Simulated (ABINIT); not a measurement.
# Excitons of Cs2SnBr6 (Fm-3m): kernels and approximations, part 2 of 3

Aim: the absorption spectrum of Cs2SnBr6 (Fm-3m) with electron-hole interaction, and what each part of the kernel does.

ABINIT 10.8.3; LDA and many-body steps on it, plane waves. Known limits of the many-body steps: not at the basis limit; no spin-orbit coupling; coarse k mesh; bindings not settled in the k mesh.

So far. Step 4 (Self-energy, 2×2×2 mesh, 233 bands, screening to 98 eV): The gap on the mesh goes from 1.22 eV to 3.77 eV, a correction of +2.55 eV. Step 5 (Excitons): The lowest state lies at 3.014 eV, 0.753 eV under the direct gap.

## (6) Triplet (no exchange term)

Level of this step: Bethe-Salpeter equation on LDA with a scissors shift, plane waves, norm-conserving pseudopotentials (ABINIT).

Input file run.abi:

```
acell 3*1.0 Angstrom
rprim 
  -0.000000000000 5.493141607300 5.493141607300
  5.493141607300 0.000000000000 5.493141607300
  5.493141607300 5.493141607300 0.000000000000
ntypat 3
znucl 55 50 35
natom 9
typat 1 1 2 3 3 3 3 3 3
xred 
  0.750000000000 0.750000000000 0.750000000000
  0.250000000000 0.250000000000 0.250000000000
  0.000000000000 0.000000000000 0.000000000000
  0.239351610000 0.239351610000 0.760648390000
  0.760648390000 0.760648390000 0.239351610000
  0.760648390000 0.239351610000 0.239351610000
  0.239351610000 0.760648390000 0.239351610000
  0.239351610000 0.760648390000 0.760648390000
  0.760648390000 0.239351610000 0.760648390000
pp_dirpath "pseudos"
pseudos "Cs.upf, Sn.upf, Br.upf"
ecut 38
ngkpt 2 2 2
nshiftk 1
shiftk 0 0 0
kptopt 1
chksymbreak 0
istwfk *1
occopt 1
irdwfk 1
optdriver 99
bs_calctype 1
mbpt_sciss 2.551 eV
bs_loband 56
nband 73
bs_exchange_term 0
bs_coulomb_term 11
bs_coupling 0
bs_algorithm 1
bs_freq_mesh 0 8 0.05 eV
zcut 0.15 eV
ecuteps 3.6
ecutwfn 19
inclvkb 2
irdscr 1
indata_prefix "in"
outdata_prefix "out"
tmpdata_prefix "tmp"
```

Started as:

```bash
$ OMP_NUM_THREADS=1 mpirun -n 4 abinit run.abi > log
```

Log:

```text
.Version 10.8.3 of ABINIT. v10.8.2 released Aug 2026.

 Symmetries : space group Fm -3 m (#225); Bravais cF (face-center cubic)
[... echo of the input left out ...]
== DATASET  1 ==================================================================
-   mpi_nproc: 4, omp_nthreads: 1 (-1 if OMP is not activated)

--- !DatasetInfo
iteration_state: {dtset: 1, }
dimensions: {natom: 9, nkpt: 3, mband: 73, nsppol: 1, nspinor: 1, nspden: 1, mpw: 8904, }
cutoff_energies: {ecut:  19.0, pawecutdg:  -1.0, }
electrons: {nelect:   1.42000000E+02, charge:   0.00000000E+00, occopt:   1.00000000E+00, tsmear:   1.00000000E-02, }

 Exciton: Calculation of dielectric properties by solving the Bethe-Salpeter equation
 in frequency domain and reciprocal space on a transitions basis set.
 Based on a program developed by L. Reining, V. Olevano, F. Sottile,
 S. Albrecht, and G. Onida. Incorporated in ABINIT by M. Giantomassi.

.Using double precision arithmetic ; gwpc =  8

[... cell and pseudopotentials left out ...]
--------------------------------------------------------------------------------

 ==== K-mesh for the wavefunctions ====
 Number of points in the irreducible wedge :     3
[... list of points left out ...]
 Together with 48 symmetry operations and time-reversal symmetry
 yields     8 points in the full Brillouin Zone.

 ==== Q-mesh for the screening function ====
 Number of points in the irreducible wedge :     3
[... list of points left out ...]
 Together with 48 symmetry operations and time-reversal symmetry
 yields     8 points in the full Brillouin Zone.

 vcoul_init : cutoff-mode = AUXILIARY_FUNCTION
 q-points for optical limit:   1
     1)      0.000010    0.000020    0.000030
 setmesh: FFT mesh size selected  =    45x   45x   45
[...]
average of density, n =  0.063076
 r_s =    1.5584
 omega_plasma =   24.2263 [eV]

. Writing resonant excitonic Hamiltonian on file out_BSR; file size=   0.00 [Gb].
 Direct diagonalization of the resonant excitonic Hamiltonian, Matrix size= 256
. Using LAPACK sequential version.
 Excitonic eigenvalues in eV up to n=   32
   2.94444   2.95046   2.95266   3.33860   3.34162   3.34774   3.48615   3.49880
   3.62908   3.63161   3.63361   3.80529   3.81186   3.84008   4.14742   4.16611
   4.17291   4.19084   4.20195   4.27775   4.29459   4.31449   4.32138   4.32238
   4.32263   4.32854   4.33088   4.33580   4.33588   4.34278   4.39440   4.39849

 First excitonic eigenvalue=    2.94 [eV]
 Last  excitonic eigenvalue=   10.76 [eV]

 GW  direct gap       3.77  0.00 [eV]
 EXC direct gap       2.94  0.00 [eV]
 EXC binding energy   0.82  0.00 [eV]

 Excitonic eigenvalues up to the GW energy gap [eV]
  1 (  2.94  0.00)
  2 (  2.95  0.00)
  3 (  2.95  0.00)
[...]
10 (  3.63  0.00)
 11 (  3.63  0.00)

 Macroscopic dielectric function:
 omega [eV] <KS_RPA_nlf>  <GW_RPA_nlf>  <BSE>
   0.0000   2.6153   0.0000   1.8602   0.0000   2.0854   0.0000
   0.0500   2.6160   0.0046   1.8602   0.0004   2.0856   0.0009
   0.1000   2.6182   0.0092   1.8604   0.0008   2.0860   0.0018
[...]
0.4000   2.6652   0.0407   1.8646   0.0033   2.0951   0.0074
   0.4500   2.6793   0.0471   1.8657   0.0038   2.0977   0.0084

 Writing KS-RPA macroscopic dielectric function without local fields to file: out_RPA_NLF_MDF
 Writing GW-RPA macroscopic dielectric function without local fields to file: out_GW_NLF_MDF
 Writing EXC Macroscopic dielectric function to file: out_EXC_MDF

== END DATASET(S) ==============================================================
================================================================================

 -outvars: echo values of variables after computation  --------
           etotal      0.0000000000E+00
            nband          73
             nkpt           3
          spgroup         225
 [... the other variables as echoed above ...]

 Calculation completed.
```

Wall time 38 s (4 MPI ranks of Arm Neoverse V1, shared host); peak memory 1.7 GiB.

The lowest triplet lies at 2.944 eV; without spin-orbit coupling triplets are dark, so no spectrum is read.

## (7) Beyond Tamm-Dancoff

Edit run.abi of step 6 so:

```diff
@@ -35,5 +35,5 @@
 nband 73
-bs_exchange_term 0
+bs_exchange_term 1
 bs_coulomb_term 11
-bs_coupling 0
+bs_coupling 1
 bs_algorithm 1
```

Log:

```text
.Version 10.8.3 of ABINIT. v10.8.2 released Aug 2026.

 Symmetries : space group Fm -3 m (#225); Bravais cF (face-center cubic)
[... echo of the input left out ...]
== DATASET  1 ==================================================================
-   mpi_nproc: 4, omp_nthreads: 1 (-1 if OMP is not activated)

--- !DatasetInfo
iteration_state: {dtset: 1, }
dimensions: {natom: 9, nkpt: 3, mband: 73, nsppol: 1, nspinor: 1, nspden: 1, mpw: 8904, }
cutoff_energies: {ecut:  19.0, pawecutdg:  -1.0, }
electrons: {nelect:   1.42000000E+02, charge:   0.00000000E+00, occopt:   1.00000000E+00, tsmear:   1.00000000E-02, }

 Exciton: Calculation of dielectric properties by solving the Bethe-Salpeter equation
 in frequency domain and reciprocal space on a transitions basis set.
 Based on a program developed by L. Reining, V. Olevano, F. Sottile,
 S. Albrecht, and G. Onida. Incorporated in ABINIT by M. Giantomassi.

.Using double precision arithmetic ; gwpc =  8

[... cell and pseudopotentials left out ...]
--------------------------------------------------------------------------------

 ==== K-mesh for the wavefunctions ====
 Number of points in the irreducible wedge :     3
[... list of points left out ...]
 Together with 48 symmetry operations and time-reversal symmetry
 yields     8 points in the full Brillouin Zone.

 ==== Q-mesh for the screening function ====
 Number of points in the irreducible wedge :     3
[... list of points left out ...]
 Together with 48 symmetry operations and time-reversal symmetry
 yields     8 points in the full Brillouin Zone.

 vcoul_init : cutoff-mode = AUXILIARY_FUNCTION
 q-points for optical limit:   1
     1)      0.000010    0.000020    0.000030
 setmesh: FFT mesh size selected  =    45x   45x   45
[...]
q = (  0.000000  0.000000  1.907696) [r.l.u.]
 q = ( -0.000000  1.652113  1.652113) [r.l.u.]
 q = (  1.652113  0.000000  1.652113) [r.l.u.]
 q = (  1.652113  1.652113  0.000000) [r.l.u.]
 Number of electrons calculated from density =  141.1083; Expected =  142.0000
 average of density, n =  0.063076
 r_s =    1.5584
 omega_plasma =   24.2263 [eV]

. Writing resonant excitonic Hamiltonian on file out_BSR; file size=   0.00 [Gb].
. Writing coupling excitonic Hamiltonian on file out_BSC; file size=   0.00 [Gb].
. Direct diagonalization of the full excitonic Hamiltonian, Matrix size= 512
. Using LAPACK sequential version to solve FHv = ev with H positive definite.
 First excitonic eigenvalue:    3.02 [eV].
 Last  excitonic eigenvalue:   10.83 [eV].

 GW  direct gap       3.77  0.00 [eV]
 EXC direct gap       3.02  0.00 [eV]
 EXC binding energy   0.75  0.00 [eV]

 Excitonic eigenvalues up to the GW energy gap [eV]
257 (  3.02  0.00)
258 (  3.02  0.00)
259 (  3.03  0.00)
[...]
264 (  3.72  0.00)
265 (  3.72  0.00)

 Macroscopic dielectric function:
 omega [eV] <KS_RPA_nlf>  <GW_RPA_nlf>  <BSE>
   0.0000   2.6153   0.0000   1.8602   0.0000   1.8991  -0.0000
   0.0500   2.6160   0.0046   1.8602   0.0004   1.8992   0.0006
   0.1000   2.6182   0.0092   1.8604   0.0008   1.8995   0.0013
[...]
0.4000   2.6652   0.0407   1.8646   0.0033   1.9058   0.0051
   0.4500   2.6793   0.0471   1.8657   0.0038   1.9076   0.0058

 Writing KS-RPA macroscopic dielectric function without local fields to file: out_RPA_NLF_MDF
 Writing GW-RPA macroscopic dielectric function without local fields to file: out_GW_NLF_MDF
 Writing EXC Macroscopic dielectric function to file: out_EXC_MDF

== END DATASET(S) ==============================================================
================================================================================

 -outvars: echo values of variables after computation  --------
           etotal      0.0000000000E+00
            nband          73
             nkpt           3
          spgroup         225
 [... the other variables as echoed above ...]

 Calculation completed.
```

Elapsed: 50 s, on 4 MPI ranks; peak memory 1.7 GiB; 3.3 min of CPU time.

Numbers from this step:

```
direct gap of the transition levels              : 3.767 eV
transitions in the window                        : 256
lowest state                                     : 3.02 eV
binding of the lowest state below the direct gap : 0.7470 eV
Coulomb term of one mesh cell                    : 0.7550 eV
```

The binding is 0.99 times the screened Coulomb term of one mesh cell (0.76 eV), so it is not shown settled.

The lowest state lies at 3.020 eV, 0.747 eV under the direct gap.

The ε₂ has structure finer than the step of the table below, so its rows give means over 0.25 eV, whole bins alone (the curve runs from 0 to 7.95 eV). Peaks (eV: height): BSE 3.500: 4.11, 6.850: 4.59, 7.650: 2.36; no electron-hole interaction 4.200: 3.53, 5.100: 1.94, 7.450: 5.96; Kohn-Sham, no shift 1.650: 3.51, 2.550: 1.93, 4.900: 5.97, 5.800: 2.19, 6.500: 1.66.

Mean over the three Cartesian directions of q; broadening 0.15 eV; transition window only. Limits: finite bands, cutoff and mesh; no spin-orbit coupling; coarse k mesh; exciton not shown settled in the k mesh. Table of ε₂ by photon energy; means over each step:

```
photon energy (eV)      BSE  no electron-hole interaction  Kohn-Sham, no shift
              0.25  0.00318                       0.00207               0.0242
              0.50  0.00651                       0.00421               0.0549
              0.75   0.0102                       0.00650                0.105
              1.00   0.0145                       0.00898                0.211
              1.25   0.0197                        0.0118                0.549
              1.50   0.0264                        0.0152                 2.16
              1.75   0.0355                        0.0192                 2.28
              2.00   0.0489                        0.0243                0.713
              2.25   0.0702                        0.0310                0.694
              2.50    0.108                        0.0402                 1.61
              2.75    0.191                        0.0538                 1.01
              3.00    0.422                        0.0756                0.825
              3.25     1.42                         0.115                0.436
              3.50     3.39                         0.199                0.261
              3.75     1.21                         0.452                0.253
              4.00    0.486                          1.68                0.404
              4.25    0.506                          2.71                0.951
              4.50    0.317                         0.865                 1.17
              4.75    0.305                         0.625                 3.19
              5.00    0.543                          1.47                 5.00
              5.25    0.703                          1.18                 2.65
              5.50    0.402                         0.879                 1.44
              5.75    0.310                         0.502                 1.84
              6.00    0.492                         0.288                 1.18
              6.25     1.03                         0.250                0.951
              6.50     1.22                         0.356                 1.41
              6.75     3.39                         0.832                0.559
              7.00     3.26                          1.12                0.246
              7.25     1.75                          2.45                0.205
              7.50     1.85                          5.23                0.178
              7.75     1.97                          3.05                0.164
```

## (8) Model screening

Edit run.abi of step 7 so:

```diff
@@ -33,9 +33,9 @@
 mbpt_sciss 2.551 eV
-bs_loband 56
-nband 73
+bs_loband 55
+nband 79
 bs_exchange_term 1
-bs_coulomb_term 11
-bs_coupling 1
-bs_algorithm 1
-bs_freq_mesh 0 8 0.05 eV
+bs_coulomb_term 21
+bs_coupling 0
+bs_algorithm 2
+bs_freq_mesh 0 10 0.1 eV
 zcut 0.15 eV
@@ -44,3 +44,6 @@
 inclvkb 2
-irdscr 1
+mdf_epsinf 3.91
+irdden 1
+bs_haydock_niter 300
+bs_haydock_tol -0.02 0
 indata_prefix "in"
```

Log:

```text
.Version 10.8.3 of ABINIT. v10.8.2 released Aug 2026.

 Symmetries : space group Fm -3 m (#225); Bravais cF (face-center cubic)
[... echo of the input left out ...]
== DATASET  1 ==================================================================
-   mpi_nproc: 4, omp_nthreads: 1 (-1 if OMP is not activated)

--- !DatasetInfo
iteration_state: {dtset: 1, }
dimensions: {natom: 9, nkpt: 3, mband: 79, nsppol: 1, nspinor: 1, nspden: 1, mpw: 8904, }
cutoff_energies: {ecut:  19.0, pawecutdg:  -1.0, }
[...]
0.1000   3.6068   0.0100   2.5698   0.0011   2.6761   0.0015
   0.2000   3.6166   0.0203   2.5709   0.0022   2.6776   0.0030
[...]
0.8000   3.8545   0.1223   2.5930   0.0091   2.7088   0.0129
   0.9000   3.9413   0.1586   2.5995   0.0103   2.7180   0.0148

== END DATASET(S) ==============================================================
================================================================================

 -outvars: echo values of variables after computation  --------
           etotal      0.0000000000E+00
            nband          79
             nkpt           3
          spgroup         225
 [... the other variables as echoed above ...]

 Calculation completed.
```

Elapsed: 4.1 min, on 4 MPI ranks; peak memory 1.7 GiB; 16 min of CPU time.

This step gave:

| Property | Result |
| --- | --- |
| direct gap of the transition levels | 3.767 eV |
| transitions in the window | 1088 |
| Coulomb term of one mesh cell | 0.7550 eV |

(Part 2 of 3 ends here.)

[Paths, hosts, dates, memory and timing lines, banners, echoed tables and standing remarks are left out of the program output.]

[Logs are printed without paths, hosts, clocks, repeated set-up lines and the standing remarks that a program may print on its own settings, such as how far it seeks lower states.]

[Runs of the session that timed out or met a known fault of the program may be left out.]

[Hosts, paths, dates, database ids (printed as entryN), source tags and the programs' standing remarks are cut or masked in the printed files.]

[G0W0 gaps are taken among the corrected bands and points alone; a level outside them can change the order at an edge.]

[Where the unnamed code stands beside ABINIT at settings called matched, ABINIT's density can come from a denser mesh and the files from another edition; pairs whose starting gaps differed by over 0.03 eV were left out, so agreement reads better than it is.]
